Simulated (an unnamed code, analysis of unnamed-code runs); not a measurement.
# Ba2ZnF6 (I4/mmm), nudged elastic band: V_F hop (2.8 Å) (q = 0), part 4 of 5

Aim: the barrier of one jump in Ba2ZnF6 (I4/mmm) at charge 0: V_F hop (2.8 Å). The model is a cell of 36 host atoms with 1 F taken out; F is the atom that moves.

unnamed code; plane-wave PAW DFT, LDA; nudged elastic band between two relaxed defect structures.

So far, barrier forward (eV): step 4 (nudged elastic band, charge 0) 0.674.

**5. Single point at the top of the path, LDA**

A single point at the top of the band gives the levels near the gap and the populations there.

This step: plane-wave PAW DFT, LDA; single point of a defect supercell on a structure of the LDA path.

The input, q0_M1.top.probe/input.yaml:

```yaml
crystal:
  lattice:
    - [0.0, -8.07388578, 0.0]
    - [8.07388578, 0.0, 0.0]
    - [-2.01847145, 2.01847145, 7.75712518]
  atoms:
    - { symbol: Ba, position: [0.41838568, 0.42051117, 0.70777164] }
    - { symbol: Ba, position: [0.07073552, 0.07490151, 0.29368664] }
[... 1 atom line left out ...]
    - { symbol: F, position: [0.35653718, 0.31004837, 0.25419947] }
[... 12 atom lines left out ...]
    - { symbol: F, position: [0.36621136, 0.6216368, 0.49976642] }
[... 1 atom line left out ...]
    - { symbol: Ba, position: [0.94368538, 0.42321164, 0.7069514] }
[... 2 atom lines left out ...]
    - { symbol: F, position: [0.7775591, 0.30722432, 0.25374363] }
    - { symbol: F, position: [0.70146476, 0.21225587, 0.75325809] }
[... 1 atom line left out ...]
    - { symbol: F, position: [0.66879833, 0.56213164, 0.66397689] }
[... 3 atom lines left out ...]
    - { symbol: Ba, position: [0.58030583, 0.57930069, 0.31383927] }
    - { symbol: Zn, position: [0.7452278, 0.74218088, -0.01946914] }
[... 1 atom line left out ...]
    - { symbol: F, position: [0.70077623, 0.50026632, 0.01566894] }
    - { symbol: F, position: [0.62932249, 0.87675341, 0.51130356] }
    - { symbol: F, position: [0.88446116, 0.62797132, 0.50021287] }
    - { symbol: F, position: [0.4926804, 0.79977445, -0.01075627] }
basis:
  ecutwfc: 420
  xc_grid: 2
hamiltonian:
  xc: lda
kpoints:
  mp_grid: { grid: [1, 1, 1] }
magnetization:
  spin_polarized: true
  initial_magnetization: 1
  spin_locking: { lock_magnetization: hard }
scf:
  occupations: { method: fixed }
  max_iter: 60
output:
  forces: true
  eigenvalues: true
  eigenstates: { localisation: true }
  populations: true
  write_density: true
  write_potential: true
  volumetric_format: npy
  elf: true
checkpoint:
  write: "../q0_M1.top.probe.run"
  compress: false
  write_wavefunctions: false
  write_every: 100000
```

On the command line:

```
> dft run input.yaml --threads 4 --pin off --max-ram 7536MiB --backend cpu --events-out ev --progress --plain --runs-dir out
```

Numbers of over 12 decimals in the logs are rounded to 6 here.

What it wrote:

```text
[...]
Crystal: 35 atoms, lattice volume = 505.669 Å³
Basis set: ecut = 420 eV, 9911 PW (Γ), exchange–correlation on 108×108×120 points (8 copies of the dense FFT grid, shifted against one another)
Bands: 180, of which v1, the nominal top of the filled ones, is band 145 counted from 1 (144 counted from 0)
Symmetry: 1 space group operations
[...]
k-points: 1
[...]
Starting moments: Σ|m| = 1 μB on 35 of 35 sites
[...]
SCF iter   1: F=—  HF=-77572.760568 eV  |F-HF|=—  |Δ(HF+E_count)|=         —  Δρ=9.16e-2 (↑9.16e-2 ↓9.11e-2)  dr2=1.43e2  dr2_m=4.53e-2  M=1.000 μB ∫|m|=1.022 μB  β_m=0.30  ethr=3.10e-3  ⟨swp⟩=6.0  Hψ=1452  notcnv=0  defer=60
[...]
atom  30  Zn     0.01226288     0.00722225     0.01692029
  [... 1 atom left out ...]
  atom  32  F      0.00464480    -0.00399194    -0.00489128
  atom  33  F      0.00184633     0.00128678    -0.00275155
  atom  34  F     -0.00577977    -0.00204017     0.00574724
  [... 1 atom left out ...]
  max |Σ_I F_I| component: 2.88e-5 eV/Å
--- Band table (eV) ---
[...]
--- Löwdin populations: 35 sites ---
  site symbol       q [e]    m [muB]
     0     Ba      8.2542     0.0365
     1     Ba      8.2441     0.0191
  [... 14 atoms left out ...]
    16      F      7.7656     0.0020
  [... 1 atom left out ...]
    18     Ba      8.2630     0.0438
  [... 3 atoms left out ...]
    22      F      7.7323     0.0094
  [... 1 atom left out ...]
    24      F      7.7522     0.0168
  [... 3 atoms left out ...]
    28     Ba      8.2548     0.0353
    29     Zn     10.8229     0.3337
  [... 1 atom left out ...]
    31      F      7.7238     0.0198
    32      F      7.7663     0.0023
    33      F      7.7645     0.0022
  [... 1 atom left out ...]
  spilling = 0.008713 (of n_electrons = 289.000000)
[key lines of the parts left out:]
SCF converged after 13 iterations
Magnetization: 1.0000 μB (145.0000 up, 144.0000 down)
Free energy (F): -77530.831546 eV
Fermi energy:    9.910921 (↑ 9.910921, ↓ 5.813536) eV
```

Elapsed: 8.9 s, on 4 threads of Arm Neoverse V1, shared host; peak memory 0.82 GiB; 34 s of CPU time.

Read from the output:

* free energy: -77530.8315 eV
* total moment: 1 μB
* integral of the absolute spin density: 1.037 μB
* spin contamination: 5.53e-4

States next to the filling edge at the first k-point, on the run's own zero (eigenstates.tsv). The participation number counts the atoms that a state is spread over, of 35; bands count from 0.

```
spin  band  energy (eV)  occupation  participation  largest share on  share
down   138        5.014        1.00            4.5               F25   0.40
down   139        5.104        1.00            5.8               F25   0.34
down   140        5.526        1.00           12.6               F31   0.14
down   141        5.634        1.00           10.1               Zn3   0.16
down   142        5.767        1.00           11.2              Zn21   0.17
down   143        5.814        1.00           10.5              Zn12   0.21
down   144       10.164        0.00           12.0              Zn30   0.24
down   145       11.950        0.00           17.7              Zn30   0.15
down   146       12.286        0.00           18.4              Ba20   0.13
down   147       12.906        0.00           24.0              Ba10   0.10
down   148       12.924        0.00           20.5              Zn21   0.10
  up   139        5.092        1.00            6.0               F25   0.32
  up   140        5.486        1.00           12.8               F31   0.14
  up   141        5.617        1.00           10.2              Zn21   0.16
  up   142        5.751        1.00           10.4              Zn21   0.18
  up   143        5.789        1.00           10.3              Zn12   0.22
  up   144        9.911        1.00            9.8              Zn30   0.27
  up   145       11.771        0.00           19.8              Zn30   0.13
  up   146       12.227        0.00           18.0              Ba20   0.14
  up   147       12.865        0.00           26.0              Ba10   0.09
  up   148       12.873        0.00           24.5              Ba10   0.08
  up   149       12.957        0.00           25.7              Ba28   0.07
```

Under LDA at the zone centre alone, the highest filled state is spin up, spread over 10 of 35 atoms, and the lowest empty one, 0.25 eV above it, is spin down, spread over 12 of 35 atoms.

Valence electrons by atom (Löwdin), nearest atoms first, with the excess over far atoms of the same element, which can also hold differences between inequivalent host sites (the log counts sites from 0):

```
atom  distance from the centre (Å)  electrons  excess
 F25                          0.32      7.752   0.017
 Ba1                          2.42      8.254   0.012
Ba19                          2.47      8.263   0.021
 F17                          2.52      7.766   0.030
 F34                          2.54      7.764   0.029
Ba29                          2.65      8.255   0.013
Zn30                          2.90     10.823   0.286
 F23                          2.99      7.732  -0.003
```

The largest moments in the atoms' spheres: Zn30 0.08, F25 0.02, F24 0.02, F35 0.02, F18 0.02, F31 0.02 μB.

Spin density in the ac plane at fractional y = 0.532, through the centre, with atoms of Ba and F within 0.45 Å of it.

Ten even steps from '0' (-0.001 e/Å³) to '9' (0.074 e/Å³), each cell a mean:
```
00000000000000012000000
00000000000000000000000
00000000000000000000000
00000000000000000000000
00000000000000000000000
00000000000000000000000
00000000000000011000000
00000000000000000000000
00000000000000010000000
00000000000000000000000
00000000000000000000000
00000000000000000000000
00000000000000000000000
00000000000000000000000
00000000000000000000000
00000000000000000000000
00000000000000000000000
00000000000000000000000
00000000000000000000000
00000000000000000000000
00000000000000000000000
00000000000000002200000
00000011000000039400000
```
Columns run along a (8.1 Å), rows up along c (8.3 Å). Atoms in or near the plane, at fractional coordinates: Ba at (0.07, 0.30), F at (0.30, 0.00), F at (0.67, 0.66), Ba at (0.58, 0.31), F at (0.70, 0.02).

ELF of down spins in the ac plane at fractional y = 0.532, through the centre, with atoms of Ba and F within 0.45 Å of it. It is the smooth field of the valence electrons, not physical close to the nuclei.

Ten even steps from '_' (0.01) to '@' (0.89), each cell a mean:
```
______..++%%%%%%%%==______==%%%%%%%%++..______
________--######==..______..++****==..________
....____..::--::__..----..__......________....
**==..__________::**%%##==______________--++**
@@**::________::##@@@@@@**..__::--::__::##@@@@
@@**::__..____==@@@@@@@@++..==####++..--%%@@@@
@@==..__..__..++@@@@@@##::--%%%%%%##::--%%@@@@
**::__________==##%%##--..**%%##%%%%::::**%%%%
..____________..::::::__::##%%%%%%**....::----
______________..::::..__..**%%%%##--__........
____________..==****==..__::----::__..==**++--
____________--##%%%%++..____________==##%%##==
__..::::..__==##%%##--..--****++::__==####**::
==##%%%%++..::++++--..==%%@@@@@@++..::++++::..
@@@@%%@@%%::__....__--%%@@##%%@@##::__......++
%%++++%%@@==______..##@@**::++@@%%::______==@@
##--==@@@@++______::%%@@**==##@@##..____..##@@
@@##%%@@%%::______::%%@@@@@@@@%%--______::##@@
@@@@@@%%==__________==%%@@@@**::________..++@@
****++::____::--::__..--==--..::==++==..__::++
....______==##%%##==________--##%%%%##--______
________--##%%%%@@##::____::##%%%%%%%%==______
________++%%%%##@@##::____==%%%%##%%##--______
```
Columns run along a (8.1 Å), rows up along c (8.3 Å). Atoms in or near the plane, at fractional coordinates: Ba at (0.07, 0.30), F at (0.30, 0.00), F at (0.67, 0.66), Ba at (0.58, 0.31), F at (0.70, 0.02).

Valence density in the ac plane at fractional y = 0.532, through the centre, with atoms of Ba and F within 0.45 Å of it. It is the smooth field of the valence electrons, not physical close to the nuclei.

Values in e/Å³, 12 rows by 16 columns, each cell a mean:
```
0.1 0.1 0.1 0.6 2.5 1.7 0.3 0.1 0.1 0.2 1.1 1.7 0.5 0.1 0.0 0.1
0.2 0.1 0.1 0.1 0.2 0.1 0.2 0.2 0.2 0.1 0.1 0.1 0.1 0.1 0.1 0.2
0.6 0.2 0.1 0.1 0.1 0.3 0.7 0.8 0.4 0.2 0.3 0.3 0.2 0.2 0.6 0.9
0.5 0.2 0.1 0.1 0.1 0.4 0.8 0.7 0.4 0.8 4.2 4.0 0.7 0.3 0.7 0.9
0.1 0.1 0.1 0.1 0.1 0.2 0.3 0.2 0.2 1.1 4.5 2.7 0.4 0.2 0.3 0.3
0.1 0.1 0.1 0.1 0.1 0.5 0.6 0.2 0.1 0.2 0.3 0.2 0.1 0.3 0.5 0.3
0.2 0.3 0.2 0.1 0.3 0.7 0.6 0.2 0.2 0.4 0.4 0.2 0.2 0.5 0.6 0.3
0.9 1.2 1.0 0.4 0.1 0.2 0.1 0.4 1.0 1.2 1.2 0.5 0.1 0.1 0.2 0.3
1.3 1.1 1.2 0.4 0.1 0.0 0.1 0.7 1.3 1.1 1.2 0.5 0.1 0.0 0.2 0.8
1.1 1.0 0.6 0.1 0.0 0.0 0.1 0.4 0.8 0.9 0.5 0.1 0.1 0.0 0.1 0.6
0.2 0.1 0.1 0.1 0.4 0.6 0.3 0.1 0.1 0.1 0.4 1.2 0.7 0.2 0.1 0.1
0.1 0.0 0.1 0.7 4.3 4.6 0.8 0.1 0.0 0.3 2.7 7.1 2.3 0.2 0.0 0.0
```
Columns run along a (8.1 Å), rows up along c (8.3 Å). Atoms in or near the plane, at fractional coordinates: Ba at (0.07, 0.30), F at (0.30, 0.00), F at (0.67, 0.66), Ba at (0.58, 0.31), F at (0.70, 0.02).

**6. Saddle search from image 4**

A minimum-mode search from an image of the band needs no end points, and checks the top by another method.

This step: plane-wave PAW DFT, LDA; minimum-mode saddle search in a defect supercell, started from an image of the band.

The input, q0_M1.saddle/input.yaml:

```yaml
crystal:
  lattice:
    - [0.0, -8.07388578, 0.0]
    - [8.07388578, 0.0, 0.0]
    - [-2.01847145, 2.01847145, 7.75712518]
  atoms:
    - { symbol: Ba, position: [0.41838568, 0.42051117, 0.70777164] }
    - { symbol: Ba, position: [0.07073552, 0.07490151, 0.29368664] }
    - { symbol: Zn, position: [0.25732017, 0.249466, 0.00833856] }
    - { symbol: F, position: [0.35653718, 0.31004837, 0.25419947] }
    - { symbol: F, position: [0.18131743, 0.18441214, 0.75779437] }
    - { symbol: F, position: [0.20213565, 0.00301699, 0.00833536] }
    - { symbol: F, position: [0.12459362, 0.36983317, 0.48869263] }
    - { symbol: F, position: [0.38236626, 0.12958185, 0.49642805] }
    - { symbol: F, position: [0.01228933, 0.29934076, 0.02889494] }
    - { symbol: Ba, position: [0.41800276, 0.92517302, 0.69448526] }
    - { symbol: Ba, position: [0.07295258, 0.58098556, 0.2975233] }
    - { symbol: Zn, position: [0.25091632, 0.74959983, 0.00065528] }
    - { symbol: F, position: [0.31856092, 0.80928987, 0.24940327] }
    - { symbol: F, position: [0.18726317, 0.69091028, 0.75207102] }
    - { symbol: F, position: [0.29627886, 0.4960027, -0.00141687] }
    - { symbol: F, position: [0.12289274, 0.88138149, 0.49466341] }
    - { symbol: F, position: [0.36621136, 0.6216368, 0.49976642] }
    - { symbol: F, position: [0.00432817, 0.69778797, -0.00295863] }
    - { symbol: Ba, position: [0.94368538, 0.42321164, 0.7069514] }
    - { symbol: Ba, position: [0.57499761, 0.05802961, 0.28733137] }
    - { symbol: Zn, position: [0.7489456, 0.25369098, 0.00255724] }
    - { symbol: F, position: [0.7775591, 0.30722432, 0.25374363] }
    - { symbol: F, position: [0.70146476, 0.21225587, 0.75325809] }
    - { symbol: F, position: [0.80194454, 0.00808471, -0.00684141] }
    - { symbol: F, position: [0.66879833, 0.56213164, 0.66397689] }
    - { symbol: F, position: [0.8683309, 0.1286122, 0.49684126] }
    - { symbol: F, position: [0.49460124, 0.18916189, -0.02351303] }
    - { symbol: Ba, position: [0.93014444, 0.92980051, 0.70105515] }
    - { symbol: Ba, position: [0.58030583, 0.57930069, 0.31383927] }
    - { symbol: Zn, position: [0.7452278, 0.74218088, -0.01946914] }
    - { symbol: F, position: [0.80656445, 0.81513111, 0.23693895] }
    - { symbol: F, position: [0.70077623, 0.50026632, 0.01566894] }
    - { symbol: F, position: [0.62932249, 0.87675341, 0.51130356] }
    - { symbol: F, position: [0.88446116, 0.62797132, 0.50021287] }
    - { symbol: F, position: [0.4926804, 0.79977445, -0.01075627] }
basis:
  ecutwfc: 420
  xc_grid: 2
hamiltonian:
  xc: lda
kpoints:
  mp_grid: { grid: [1, 1, 1] }
magnetization:
  spin_polarized: true
  initial_magnetization: 1
  spin_locking: { lock_magnetization: hard }
scf:
  occupations: { method: fixed }
  max_iter: 60
output:
  forces: true
saddle:
  mode_guess:
    - [0.0081, -0.022, 0.0051]
    - [0.0082, -0.0038, 0.0135]
[... 1 atom line left out ...]
    - [0.0175, -0.0341, 0.0298]
[... 12 atom lines left out ...]
    - [-0.0302, -0.0644, 0.0038]
[... 1 atom line left out ...]
    - [0.0028, 0.0099, -0.0091]
[... 2 atom lines left out ...]
    - [-0.0006, 0.0182, 0.0189]
    - [0.0937, 0.0103, -0.0189]
[... 1 atom line left out ...]
    - [0.5512, 0.0007, 0.7961]
[... 3 atom lines left out ...]
    - [0.0373, -0.0005, -0.0514]
    - [-0.0383, -0.0058, 0.0034]
[... 1 atom line left out ...]
    - [0.0214, 0.0158, 0.0346]
    - [0.0132, -0.0055, -0.0049]
    - [-0.044, 0.0538, -0.0037]
    - [-0.0162, -0.0626, -0.0579]
  f_tol: 0.03
  max_steps: 40
  order_check: false
```

What it wrote:

```text
[...]
Warning: saddle: disabling space-group detection — the unstable mode generally breaks the start geometry's symmetry, and a symmetrised force would hide it, so no spatial operation reduces the k-mesh or symmetrises the density; [...]
[...]
saddle search: every force call converges dr2 to 1.0e-10 eV
Crystal: 35 atoms, lattice volume = 505.669 Å³
Basis set: ecut = 420 eV, 9911 PW (Γ), exchange–correlation on 108×108×120 points (8 copies of the dense FFT grid, shifted against one another)
Bands: 180, of which v1, the nominal top of the filled ones, is band 145 counted from 1 (144 counted from 0)
Symmetry: 1 space group operations
k-points: 1
[...]
Starting moments: Σ|m| = 1 μB on 35 of 35 sites
[...]
- { symbol: Ba, position: [0.943568, 0.423486, 0.706476] }
    - { symbol: Ba, position: [0.575213, 0.057863, 0.287336] }
    - { symbol: Zn, position: [0.749061, 0.253839, 0.002613] }
[...]
- { symbol: Ba, position: [0.929802, 0.930414, 0.701071] }
    - { symbol: Ba, position: [0.579869, 0.579734, 0.313315] }
    - { symbol: Zn, position: [0.745136, 0.742677, -0.019226] }
[...]
- { symbol: F, position: [0.701190, 0.500525, 0.015105] }
    - { symbol: F, position: [0.628940, 0.876818, 0.511195] }
    - { symbol: F, position: [0.884210, 0.628271, 0.500733] }
    - { symbol: F, position: [0.492930, 0.800521, -0.009304] }
  unstable mode:
  mode_guess:
    - [-0.01036379, -0.01666484, -0.01439031]
    - [-0.01197317, 0.00378225, -0.01082659]
    - [-0.00886694, 0.00209866, -0.01188238]
    - [0.00170035, -0.03363961, 0.01181751]
    - [-0.00555859, 0.00252571, -0.02961320]
[...]
- [0.00371902, 0.01775969, 0.00868174]
    - [-0.00532486, -0.00179099, -0.02494104]
    - [-0.06702332, 0.06625089, -0.02426710]
    - [-0.03651652, -0.06008648, -0.08135200]
[key lines of the parts left out:]
SCF converged after 10 iterations
Magnetization: 1.0000 μB (145.0000 up, 144.0000 down)
Free energy (F): -77530.832124 eV
Fermi energy:    9.906786 (↑ 9.906786, ↓ 5.812365) eV
```

Wall time 2.6 min (4 threads); peak memory 0.82 GiB.

Read from the output:

| Property | Result |
| --- | --- |
| free energy | -77530.8321 eV |
| total moment | 1 μB |
| integral of the absolute spin density | 1.036 μB |
| spin contamination | 5.58e-4 |
| barrier forward | 0.6738 eV |
| barrier of band | 0.6744 eV |

This gives 0.674 eV against the band's 0.674 eV: both methods end at the same energy.

[end of part 4 of 5]

[Logs are printed without paths, hosts, clocks, repeated set-up lines and the standing remarks that a program may print on its own settings, such as how far it seeks lower states.]

[Hosts, paths, dates, database ids (printed as entryN), source tags and the programs' standing remarks are cut or masked in the printed files.]
